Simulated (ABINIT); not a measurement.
A series of runs on LiNbO3 (R3c).

It takes space group R3c (No. 161, trigonal). Conventional cell: a = 5.152 Å, b = 5.152 Å, c = 13.869 Å, α = 90.00°, β = 90.00°, γ = 120.00°. Li has 6 O at 2.07 to 2.24 Å nearest. Nearest to Nb lie 6 O at 1.88 to 2.13 Å. Nearest to O lie 2 Nb at 1.88 to 2.13 Å and 2 Li at 2.07 to 2.24 Å. Farther neighbours and most contacts between anions are not listed.

```
Li Nb O
1.0
     2.57580    1.48714    4.62300
    -2.57580    1.48714    4.62300
     0.00000   -2.97428    4.62300
Li Nb O
2 2 6
Cartesian
  0.0000 0.0000 3.9041
  0.0000 0.0000 10.8386
  0.0000 0.0000 0.0008
  0.0000 0.0000 6.9353
  -0.6338 -1.4403 5.5026
  1.5642 0.1713 5.5026
  -0.9305 1.2690 5.5026
  -1.6453 -0.2181 7.8141
  0.6338 1.5340 7.8141
  1.0116 -1.3159 7.8141
```

The cell and positions come from the Crystallography Open Database and are kept as given unless a step says otherwise.

G0W0 on PBE (2×2×2 mesh, Godby-Needs plasmon pole), bands and screening cutoff raised together. Program: ABINIT 10.8.3.

| run | 1000 / bands | G0W0 gap (eV) |
| --- | --- | --- |
| 522 bands, screening to 201.4 eV | 1.916 | 4.989 |
| 260 bands, screening to 120.8 eV | 3.846 | 5.037 |
| 181 bands, screening to 90.6 eV | 5.525 | 5.088 |
| 130 bands, screening to 68.6 eV | 7.692 | 5.205 |
| 95 bands, screening to 50.3 eV | 10.53 | 5.422 |

Question: Fit the values against 1000 / bands by a straight line and predict the withheld run, 370 bands, screening to 157 eV (1000 / bands = 2.703). How good is the prediction?

Least squares: the means are x = 5.901 and y = 5.148 eV; Σ(x − x̄)(y − ȳ) = 2.254 and Σ(x − x̄)² = 44.85, so the slope is 0.05025.

G0W0: 4.852 +0.0503 x eV, with an r.m.s. residual of 0.035 eV. It predicts 4.987 eV; the run gave 4.999 eV, a miss of +0.012 eV, 3 % of the range of the series. The prediction is good.

With all rows in place the slope between neighbours lies between +0.01271 and +0.07657, so the series is no line and its intercept is not to be trusted; the two rows nearest to it give 4.965 eV.

Limits: not at the basis limit; no spin-orbit coupling; coarse k mesh.

Measured cost of this study's runs, whether or not they are used above (ABINIT, PBE, LiNbO3, 10 atoms, cutoff 37 Ha), on shared hosts:

| run | k-mesh | bands | screening cutoff | frequencies | hardware | wall time |
| --- | --- | --- | --- | --- | --- | --- |
| SCF | 4×4×4 | – | – | – | 8 MPI ranks of Arm Neoverse V2 | 53 s |
| states at fixed density | 2×2×2 | 574 | – | – | 4 MPI ranks × 2 threads of Arm Neoverse V2 | 3.9 min |
| screening | 2×2×2 | 95 | 1.9 Ha | plasmon pole | 8 MPI ranks of Arm Neoverse V2 | 14 s |
| G0W0 self-energy | 2×2×2 | 95 | 1.9 Ha | plasmon pole | 8 MPI ranks of Arm Neoverse V2 | 4.5 s |
| screening | 2×2×2 | 130 | 2.5 Ha | plasmon pole | 8 MPI ranks of Arm Neoverse V2 | 20 s |
| G0W0 self-energy | 2×2×2 | 130 | 2.5 Ha | plasmon pole | 8 MPI ranks of Arm Neoverse V2 | 5.7 s |
| screening | 2×2×2 | 181 | 3.3 Ha | plasmon pole | 8 MPI ranks of Arm Neoverse V2 | 32 s |
| G0W0 self-energy | 2×2×2 | 181 | 3.3 Ha | plasmon pole | 8 MPI ranks of Arm Neoverse V2 | 7.8 s |
| screening | 2×2×2 | 260 | 4.4 Ha | plasmon pole | 8 MPI ranks of Arm Neoverse V2 | 51 s |
| G0W0 self-energy | 2×2×2 | 260 | 4.4 Ha | plasmon pole | 8 MPI ranks of Arm Neoverse V2 | 17 s |
| screening | 2×2×2 | 370 | 5.8 Ha | plasmon pole | 8 MPI ranks of Arm Neoverse V2 | 82 s |
| G0W0 self-energy | 2×2×2 | 370 | 5.8 Ha | plasmon pole | 8 MPI ranks of Arm Neoverse V2 | 42 s |
| screening | 2×2×2 | 522 | 7.4 Ha | plasmon pole | 8 MPI ranks of Arm Neoverse V2 | 2.9 min |
| G0W0 self-energy | 2×2×2 | 522 | 7.4 Ha | plasmon pole | 8 MPI ranks of Arm Neoverse V2 | 1.9 min |

Each time is that of one step. Some steps read the files of earlier runs, which need not all be listed here.

[Paths, hosts, dates, memory and timing lines, banners, echoed tables and standing remarks are left out of the program output.]

[Logs are printed without paths, hosts, clocks, repeated set-up lines and the standing remarks that a program may print on its own settings, such as how far it seeks lower states.]

[Runs of the session that timed out or met a known fault of the program may be left out.]

[Hosts, paths, dates, database ids (printed as entryN), source tags and the programs' standing remarks are cut or masked in the printed files.]

[G0W0 gaps are taken among the corrected bands and points alone; a level outside them can change the order at an edge.]

[Where the unnamed code stands beside ABINIT at settings called matched, ABINIT's density can come from a denser mesh and the files from another edition; pairs whose starting gaps differed by over 0.03 eV were left out, so agreement reads better than it is.]
